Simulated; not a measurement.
# Decaying states in the gap of MgF2, part 2 of 2

How good a tunnel barrier is MgF2, and along which direction does it leak most?

PBE DFT, plane waves, PAW files (the session's first sound run).

So far, gap on the k-mesh (eV): step 2 (band edges) 6.24; step 3 (complex bands, plane (001), k-mesh 7×7×7) 6.25.

### Step 5. Complex bands, plane (100), k-mesh 4×6×6

Level of this step: PBE DFT, plane waves, PAW files; complex bands by layer matching along the plane's normal.

The same for the (100) plane, at (0, 0), (0, -0.5) and (0.5, 0), to see how the decay depends on direction.

The input, input.yaml:

```yaml
crystal:
  lattice:
    - [6.7636488936, 0.0, 0.0]
    - [0.0, 3.938888, 0.0]
    - [3.2808126887, 1.969444, 4.072112179]
  atoms:
    - { symbol: Mg, position: [0.849133, 0.104597, 0.790806] }
    - { symbol: Mg, position: [0.150867, 0.895403, 0.209194] }
    - { symbol: F, position: [0.104055, 0.351201, 0.297598] }
    - { symbol: F, position: [0.5, 0.0, 0.0] }
    - { symbol: F, position: [0.895945, 0.648799, 0.702402] }
    - { symbol: F, position: [0.0, 0.0, 0.0] }
kpoints:
  mp_grid: { grid: [4, 6, 6] }
scf:
  occupations: { method: fixed }
hamiltonian:
  xc: pbe
output:
  eigenvalues: true
  transmission:
    leads: [[0, 0]]
    kpoints: [[0.0, 0.0], [0.0, -0.5], [0.5, 0.0]]
    e_range: [-1.0, 7.24]
    de: 0.21
```

The run is started by

```
$ dft run input.yaml --threads 2 --pin off --max-ram 4096MiB --backend cpu --events-out ev --progress --plain --runs-dir out
```

Numbers of over 12 decimals in the logs are rounded to 6 here.

Log:

```text
[...]
Crystal: 6 atoms, lattice volume = 108.486 Å³
Basis set: ecut = 420 eV, 2139 PW (Γ)
Bands: 30, of which v1, the nominal top of the filled ones, is band 24 counted from 1 (23 counted from 0)
Symmetry: 4 space group operations
[...]
k-points: 47 of 144
[...]
SCF iter   1: F=—  HF=-7090.483886 eV  |F-HF|=—  |Δ(HF+E_count)|=         —  Δρ=1.05e-3  dr2=4.01e-4  ethr=1.77e-3  ⟨swp⟩=5.0  Hψ=5499  notcnv=0  defer=181
[...]
SCF iter   6: F=-7090.484086 eV  HF=-7090.484086 eV  |F-HF|=1.79e-8  |Δ(HF+E_count)|=   7.56e-8  Δρ=5.20e-6  dr2=9.58e-9  ethr=1.97e-10  ⟨swp⟩=7.3  Hψ=5884  notcnv=0
SCF 1 converged in 6 iterations: F = -7090.484086 eV  dr2 = 9.58e-9
[...]
transmission: 6 of 18 steps passed
transmission: 12 of 18 steps passed
transmission: 18 of 18 steps passed
SCF converged after 6 iterations
Free energy (F): -7090.484086 eV
[...]
Internal energy: -7090.484086 eV  (E = F + TS)
E sigma→0 (E₀):  -7090.484086 eV
Fermi energy:    -1.924073 eV
[...]
--- Band table (eV; the first three rows and the last of 47) ---
  k-point 0: bands = [... 20 lower, -2.6509, -2.3470, -2.2236, -2.0234, 4.3227, 9.4938, 9.5205, 10.1368, ... 2 higher]
  k-point 1: bands = [... 20 lower, -2.6571, -2.3494, -2.2452, -2.0480, 4.6995, 8.7837, 8.9979, 10.1064, ... 2 higher]
  k-point 2: bands = [... 20 lower, -2.6051, -2.3615, -2.2840, -2.0958, 5.7012, 8.0796, 8.3629, 8.9113, ... 2 higher]
  k-point 46: bands = [... 20 lower, -2.6224, -2.3822, -2.2031, -2.0081, 7.9925, 8.0731, 9.0007, 9.0474, ... 2 higher]
--- Transmission ---
  basis      : 235 plane waves across, 6 finite elements along
  points     : 3, as listed
[...]
crystal 0  : F4Mg2, at the sites [0, 0], period 4.0721 Å: whole cells are its period
[...]
channels       : 0.000000e0 a spin
[...]
slowest decay  : 0.6124 /Å at (0.0000, 0.0000)
```

Run time: 70 s. Hardware: 2 threads of Arm Neoverse N1, shared host; peak memory 0.68 GiB; 2.3 min of CPU time.

Numbers from this step:

* free energy: -7090.4841 eV
* Fermi energy: -1.924 eV
* gap on the k-mesh: 6.247 eV
* level to which the leads are filled: 3.123 eV from the Fermi level
* decay constant at the filling level, zone centre: 0.6124 Å⁻¹
* decay constant at the filling level, slowest listed point: 0.6124 Å⁻¹

K parallel (0, 0); values up to 1.5 1/Å, a degenerate pair printed once or twice; energies at which all values exceed this have no row. Table of Im kz of the slowest decaying states by energy, zero at the highest filled level on the SCF mesh:

```tsv
energy (eV)	decay 1 (Å⁻¹)	decay 2 (Å⁻¹)	decay 3 (Å⁻¹)	decay 4 (Å⁻¹)
-1.00	0.149	0.487	0.719	1.08
-0.37	0.493	0.505	0.596	0.753
0.05	0.519	0.545	0.751	0.873
0.26	0.583	0.724	0.851	0.949
0.68	0.626	0.952	0.996	1.06
1.31	0.655	1.15	1.16	1.16
1.94	0.658	1.19	1.22	1.23
2.57	0.643	1.20	1.21	1.27
3.20	0.612	1.20	1.21	1.28
3.62	0.584	1.19	1.21	1.26
4.25	0.528	1.17	1.18	1.25
4.88	0.452	1.12	1.14	1.27
5.51	0.342	1.06	1.09	1.31
5.93	0.228	1.01	1.05	1.33
6.56	0.939	0.993	1.30	1.31
7.19	0.861	0.929	1.26	1.27
```

K parallel (0, -0.5); values up to 1.5 1/Å, a degenerate pair printed once or twice; energies at which all values exceed this have no row. Im kz of the slowest decaying states against energy, zero at the highest filled level on the SCF mesh:

```tsv
energy (eV)	decay 1 (Å⁻¹)	decay 2 (Å⁻¹)	decay 3 (Å⁻¹)	decay 4 (Å⁻¹)
-1.00	0.301	0.521	0.839	1.32
-0.58	0.400	0.412	0.898	1.46
-0.37	0.0753	0.131	1.02	1.48
0.05	0.341	0.729	1.17	1.49
0.26	0.603	0.817	1.21	1.49
0.68	0.824	0.943	1.24	1.49
0.89	0.895	0.993	1.24	1.49
1.31	1.00	1.08	1.24	1.44
1.52	1.05	1.11	1.23	1.40
1.94	1.13	1.16	1.23	1.33
2.36	1.16	1.22	1.24	1.25
2.57	1.16	1.21	1.23	1.26
2.99	1.14	1.16	1.22	1.32
3.20	1.11	1.16	1.22	1.33
3.62	1.07	1.14	1.20	1.36
3.83	1.05	1.14	1.19	1.37
4.25	1.01	1.12	1.18	1.38
4.67	0.969	1.11	1.16	1.39
4.88	0.949	1.10	1.15	1.40
5.30	0.909	1.08	1.13	1.40
5.51	0.888	1.07	1.12	1.41
5.93	0.844	1.05	1.10	1.41
6.14	0.820	1.04	1.08	1.42
6.56	0.769	1.01	1.06	1.43
6.77	0.742	0.999	1.05	1.44
7.19	0.681	0.972	1.02	1.48
```

K parallel (0.5, 0); values up to 1.5 1/Å, a degenerate pair printed once or twice; energies at which all values exceed this have no row. Im kz of the slowest decaying states against energy, zero at the highest filled level on the SCF mesh:

```tsv
energy (eV)	decay 1 (Å⁻¹)	decay 2 (Å⁻¹)	decay 3 (Å⁻¹)	decay 4 (Å⁻¹)
-1.00	0.131	0.818	0.823	0.875
-0.58	0.446	0.503	0.663	0.665
-0.16	0.584	0.675	0.820	0.866
0.05	0.705	0.781	0.885	0.950
0.26	0.795	0.930	0.938	1.02
0.68	0.988	1.02	1.10	1.15
1.10	1.01	1.06	1.21	1.31
1.52	0.994	1.09	1.29	1.36
1.94	0.944	1.15	1.35	1.39
2.36	0.901	1.20	1.35	1.39
2.78	0.865	1.23	1.36	1.41
3.20	0.831	1.27	1.36	1.41
3.41	0.814	1.28	1.37	1.41
3.83	0.778	1.31	1.38	1.42
4.25	0.739	1.33	1.40	1.42
4.67	0.696	1.36	1.42	1.44
5.09	0.647	1.38	1.41	1.43
5.51	0.592	1.39	1.40	1.42
5.93	0.528	1.38	1.40	1.40
6.35	0.451	1.36	1.37	1.39
6.77	0.353	1.34	1.35	1.37
7.19	0.202	1.32	1.33	1.35
```

At the listed wavevectors the last open channel is at -0.16 eV and the next at +6.35 eV on the grid. At +3.20 eV, the grid energy nearest the filling level (the middle of the gap on the SCF mesh), the slowest state at the listed wavevectors decays with κ = 0.612 Å⁻¹, its amplitude falling by e over 1.6 Å; the first such run, plane (001), gave 0.607 Å⁻¹.

### Step 6. Band edges at another level, cutoff 500 eV

This step: r2SCAN DFT, plane waves, PAW files.

The edges again with r2SCAN, at the same atoms. Against that run the cutoff is 500 eV against 420.

The input, input.yaml:

```yaml
crystal:
  lattice:
    - [5.229324, -1.969444, 0.0]
    - [5.229324, 1.969444, 0.0]
    - [-4.243429, 0.0, 5.266902]
  atoms:
    - { symbol: Mg, position: [0.895403, 0.895403, 0.150867] }
    - { symbol: Mg, position: [0.104597, 0.104597, 0.849133] }
    - { symbol: F, position: [0.648799, 0.648799, 0.895945] }
    - { symbol: F, position: [0.0, 0.0, 0.5] }
    - { symbol: F, position: [0.351201, 0.351201, 0.104055] }
    - { symbol: F, position: [0.0, 0.0, 0.0] }
kpoints:
  mp_grid: { grid: [6, 6, 4] }
  band_path: { path: [VBM, CBM], npoints: 30 }
scf:
  occupations: { method: fixed }
hamiltonian:
  xc: r2scan
output:
  eigenvalues: true
```

Log:

```text
[...]
Crystal: 6 atoms, lattice volume = 108.486 Å³
Basis set: ecut = 500 eV, 2765 PW (Γ), exchange–correlation on 180×180×200 points (64 copies of the dense FFT grid, shifted against one another)
Bands: 30, of which v1, the nominal top of the filled ones, is band 24 counted from 1 (23 counted from 0)
Symmetry: 4 space group operations
[...]
k-points: 47 of 144
[...]
SCF iter   1: F=—  HF=-7102.077542 eV  |F-HF|=—  |Δ(HF+E_count)|=         —  Δρ=7.90e-3  dr2=4.74e-2  dr2_τ=1.41e-1  ethr=1.77e-3  ⟨swp⟩=5.0  Hψ=5438  notcnv=0  defer=181
[...]
SCF iter   6: F=-7102.212078 eV  HF=-7102.212078 eV  |F-HF|=1.33e-7  |Δ(HF+E_count)|=   1.73e-6  Δρ=1.28e-5  dr2=5.08e-8  dr2_τ=2.14e-8  ethr=2.08e-10  ⟨swp⟩=8.7  Hψ=6658  notcnv=0
SCF 1 converged in 6 iterations: F = -7102.212078 eV  dr2 = 5.08e-8
[...]
NSCF: frozen V_eff on 68 k-points
[...]
SCF converged after 6 iterations
Free energy (F): -7102.212078 eV
[...]
Internal energy: -7102.212078 eV  (E = F + TS)
E sigma→0 (E₀):  -7102.212078 eV
Fermi energy:    -2.516299 eV
[...]
--- Band table (eV; the first three rows and the last of 47) ---
  k-point 0: bands = [... 20 lower, -3.2388, -2.9365, -2.8163, -2.6091, 4.5494, 9.7736, 9.8575, 10.5236, ... 2 higher]
  k-point 1: bands = [... 20 lower, -3.2132, -2.9460, -2.8588, -2.6298, 5.0476, 8.1172, 10.2031, 10.8341, ... 2 higher]
  k-point 2: bands = [... 20 lower, -3.1824, -2.9574, -2.9074, -2.6504, 6.2259, 6.4927, 10.1506, 11.0078, ... 2 higher]
  k-point 46: bands = [... 20 lower, -3.1490, -2.9733, -2.8762, -2.7069, 6.3172, 6.5275, 9.9787, 10.8619, ... 2 higher]
```

Wall time 48 s (2 threads); peak memory 0.75 GiB.

Numbers from this step:

- free energy: -7102.2121 eV
- Fermi energy: -2.516 eV
- gap on the k-mesh: 7.066 eV
- gap on path: 7.066 eV, by band count; negative where bands overlap
- direct gap on path: 7.159 eV

Electronic bands along the path, in eV, zero at the Fermi level (highest filled level under fixed occupations); v1 is the highest filled band, c1 the lowest empty one:

```tsv
point	v4	v3	v2	v1	c1
VBM	-0.73	-0.41	-0.36	0.00	10.27
halfway	-0.73	-0.40	-0.35	-0.08	8.07
CBM	-0.72	-0.42	-0.30	-0.09	7.07
```

The searched edges give 7.07 eV, as on the mesh.

For the gap on the k-mesh, step 2 gave 6.24 eV; this run, with r2SCAN and cutoff 500 eV, gives 7.07 eV. In the generalised Kohn-Sham scheme the meta-GGA's τ-dependent potential widens gaps.

### Step 7. Complex bands at another level, cutoff 500 eV

This step: r2SCAN DFT, plane waves, PAW files; complex bands by layer matching along the plane's normal.

The complex bands at that level, over its own gap, at (0, 0) and (-0.5, 0).

The input, input.yaml:

```yaml
crystal:
  lattice:
    - [3.938888, 0.0, 0.0]
    - [1.969444, 5.229324, 0.0]
    - [1.969444, -0.985895, 5.266902]
  atoms:
    - { symbol: Mg, position: [0.744536, 0.360061, 0.150867] }
    - { symbol: Mg, position: [0.255464, 0.639939, 0.849133] }
    - { symbol: F, position: [0.752854, 0.598347, 0.895945] }
    - { symbol: F, position: [0.5, 0.5, 0.5] }
    - { symbol: F, position: [0.247146, 0.401653, 0.104055] }
    - { symbol: F, position: [0.0, 0.0, 0.0] }
kpoints:
  mp_grid: { grid: [7, 7, 7] }
scf:
  occupations: { method: fixed }
hamiltonian:
  xc: r2scan
output:
  eigenvalues: true
  transmission:
    leads: [[0, 0]]
    kpoints: [[0.0, 0.0], [-0.5, 0.0]]
    e_range: [-1.0, 8.07]
    de: 0.15
```

Log:

```text
[...]
Crystal: 6 atoms, lattice volume = 108.486 Å³
Basis set: ecut = 500 eV, 2765 PW (Γ), exchange–correlation on 120×180×180 points (64 copies of the dense FFT grid, shifted against one another)
Bands: 30, of which v1, the nominal top of the filled ones, is band 24 counted from 1 (23 counted from 0)
Symmetry: 4 space group operations
[...]
k-points: 100 of 343
[...]
SCF iter   1: F=—  HF=-7102.077422 eV  |F-HF|=—  |Δ(HF+E_count)|=         —  Δρ=7.90e-3  dr2=4.74e-2  dr2_τ=1.41e-1  ethr=1.77e-3  ⟨swp⟩=4.9  Hψ=11584  notcnv=0  defer=388
[...]
SCF iter   6: F=-7102.212071 eV  HF=-7102.212071 eV  |F-HF|=1.33e-7  |Δ(HF+E_count)|=   1.73e-6  Δρ=1.29e-5  dr2=5.11e-8  dr2_τ=2.15e-8  ethr=2.08e-10  ⟨swp⟩=8.6  Hψ=14049  notcnv=0
SCF 1 converged in 6 iterations: F = -7102.212071 eV  dr2 = 5.11e-8
[...]
transmission: 8 of 16 steps passed
transmission: 16 of 16 steps passed
SCF converged after 6 iterations
Free energy (F): -7102.212071 eV
[...]
Internal energy: -7102.212071 eV  (E = F + TS)
E sigma→0 (E₀):  -7102.212071 eV
Fermi energy:    -2.522897 eV
[...]
--- Band table (eV; the first three rows and the last of 100) ---
  k-point 0: bands = [... 20 lower, -3.2388, -2.9365, -2.8163, -2.6091, 4.5494, 9.7736, 9.8575, 10.5236, ... 2 higher]
  k-point 1: bands = [... 20 lower, -3.2295, -2.9399, -2.8318, -2.6169, 4.7168, 8.9020, 10.3044, 10.4730, ... 2 higher]
  k-point 2: bands = [... 20 lower, -3.2070, -2.9483, -2.8689, -2.6344, 5.1922, 7.8543, 10.1822, 10.9316, ... 2 higher]
  k-point 99: bands = [... 20 lower, -3.2533, -2.9019, -2.8386, -2.5570, 8.1395, 8.3631, 9.3151, 9.6743, ... 2 higher]
--- Transmission ---
  basis      : 217 plane waves across, 8 finite elements along
  points     : 2, as listed
[...]
crystal 0  : Mg2F4, at the sites [0, 0], period 5.2669 Å: whole cells are its period
[...]
channels       : 0.000000e0 a spin
[...]
slowest decay  : 0.6437 /Å at (0.0000, 0.0000)
```

Elapsed: 84 s, on 2 threads; peak memory 0.86 GiB.

Numbers from this step:

- Fermi energy: -2.523 eV
- gap on the k-mesh: 7.072 eV
- level to which the leads are filled: 3.536 eV from the Fermi level
- decay constant at the filling level, zone centre: 0.6437 Å⁻¹
- decay constant at the filling level, slowest listed point: 0.6437 Å⁻¹

K parallel (0, 0); values up to 1.5 1/Å, a degenerate pair printed once or twice; energies at which all values exceed this have no row. Im kz of the slowest decaying states against energy, zero at the highest filled level on the SCF mesh:

```tsv
energy (eV)	decay 1 (Å⁻¹)	decay 2 (Å⁻¹)	decay 3 (Å⁻¹)	decay 4 (Å⁻¹)
-1.00	0.123	0.532	0.608	0.941
-0.70	0.471	0.530	0.736	0.804
-0.25	0.263	0.523	0.536	0.927
0.05	0.525	0.527	0.664	0.963
0.50	0.597	0.822	0.837	1.000
0.80	0.624	0.885	0.951	1.02
1.10	0.643	0.931	1.03	1.04
1.55	0.662	0.979	1.05	1.15
1.85	0.668	1.00	1.06	1.21
2.30	0.671	1.03	1.07	1.28
2.60	0.669	1.04	1.08	1.32
2.90	0.664	1.05	1.08	1.34
3.35	0.650	1.06	1.08	1.37
3.65	0.637	1.06	1.08	1.38
4.10	0.612	1.06	1.08	1.39
4.40	0.591	1.06	1.08	1.39
4.70	0.567	1.06	1.08	1.39
5.15	0.523	1.05	1.07	1.38
5.45	0.488	1.05	1.07	1.38
5.90	0.424	1.04	1.06	1.37
6.20	0.371	1.03	1.06	1.36
6.50	0.305	1.02	1.05	1.35
6.95	0.144	1.00	1.04	1.34
7.25	0.989	1.03	1.32	1.33
7.70	0.969	1.02	1.31	1.31
8.00	0.955	1.02	1.26	1.29
```

K parallel (-0.5, 0); values up to 1.5 1/Å, a degenerate pair printed once or twice; energies at which all values exceed this have no row. The Im kz of the slowest decaying states by energy, zero at the highest filled level on the SCF mesh:

```tsv
energy (eV)	decay 1 (Å⁻¹)	decay 2 (Å⁻¹)	decay 3 (Å⁻¹)	decay 4 (Å⁻¹)
-1.00	0.451	0.601	1.12	1.41
-0.70	0.771	0.959	1.15	1.19
-0.25	0.142	0.492	0.751	1.10
0.05	0.301	0.685	0.801	1.13
0.50	0.663	0.733	0.904	1.24
0.80	0.746	0.786	0.943	1.28
1.10	0.805	0.831	0.974	1.30
1.55	0.871	0.886	1.01	1.30
1.85	0.906	0.917	1.03	1.29
2.30	0.948	0.958	1.05	1.28
2.60	0.972	0.983	1.06	1.28
2.90	0.993	1.01	1.07	1.27
3.35	1.02	1.04	1.08	1.27
3.65	1.04	1.07	1.09	1.27
4.10	1.05	1.10	1.12	1.26
4.40	1.06	1.11	1.19	1.23
4.70	1.07	1.14	1.22	1.27
5.15	1.06	1.22	1.27	1.34
5.45	1.06	1.17	1.25	1.32
5.90	1.05	1.07	1.26	1.32
6.20	1.02	1.05	1.27	1.32
6.50	0.981	1.04	1.27	1.31
6.95	0.921	1.03	1.29	1.29
7.25	0.881	1.02	1.27	1.30
7.70	0.818	0.999	1.24	1.31
8.00	0.773	0.986	1.22	1.32
```

At the listed wavevectors the last open channel is at -0.10 eV and the next at +7.10 eV on the grid. At +3.50 eV, the grid energy nearest the filling level (the middle of the gap on the SCF mesh), the slowest state at the listed wavevectors decays with κ = 0.644 Å⁻¹, its amplitude falling by e over 1.6 Å; the first such run, plane (001), gave 0.607 Å⁻¹ over as many of its listed wavevectors.

### Step 8. Results

```yaml
band_gap: 6.25 eV
least_decay_constant_at_mid_gap_normal_to_001: 0.607 Å⁻¹
least_decay_constant_at_mid_gap_normal_to_100: 0.612 Å⁻¹
least_decay_constant_on_a_mesh_normal_to_001: 0.604 Å⁻¹
least_decay_constant_r2scan: 0.644 Å⁻¹
```

With PBE, the slowest decay at the wavevectors tried is κ = 0.607 Å⁻¹, normal to (001). Through such a film the transmission near mid-gap falls as exp(−2κd), a factor of ten every 1.9 Å. The directions tried decay at nearly the same rate. A free electron under a barrier of half the gap would need a mass of 0.45 mₑ to decay at this rate. With r2SCAN the gap goes from 6.25 to 7.07 eV and the decay constant, over the first 2 listed wavevectors, from 0.607 to 0.644 Å⁻¹. A semilocal functional narrows gaps, so real decay constants are likely larger.

[Logs are printed without paths, hosts, clocks, repeated set-up lines and the standing remarks that a program may print on its own settings, such as how far it seeks lower states.]

[Hosts, paths, dates, database ids (printed as entryN), source tags and the programs' standing remarks are cut or masked in the printed files.]
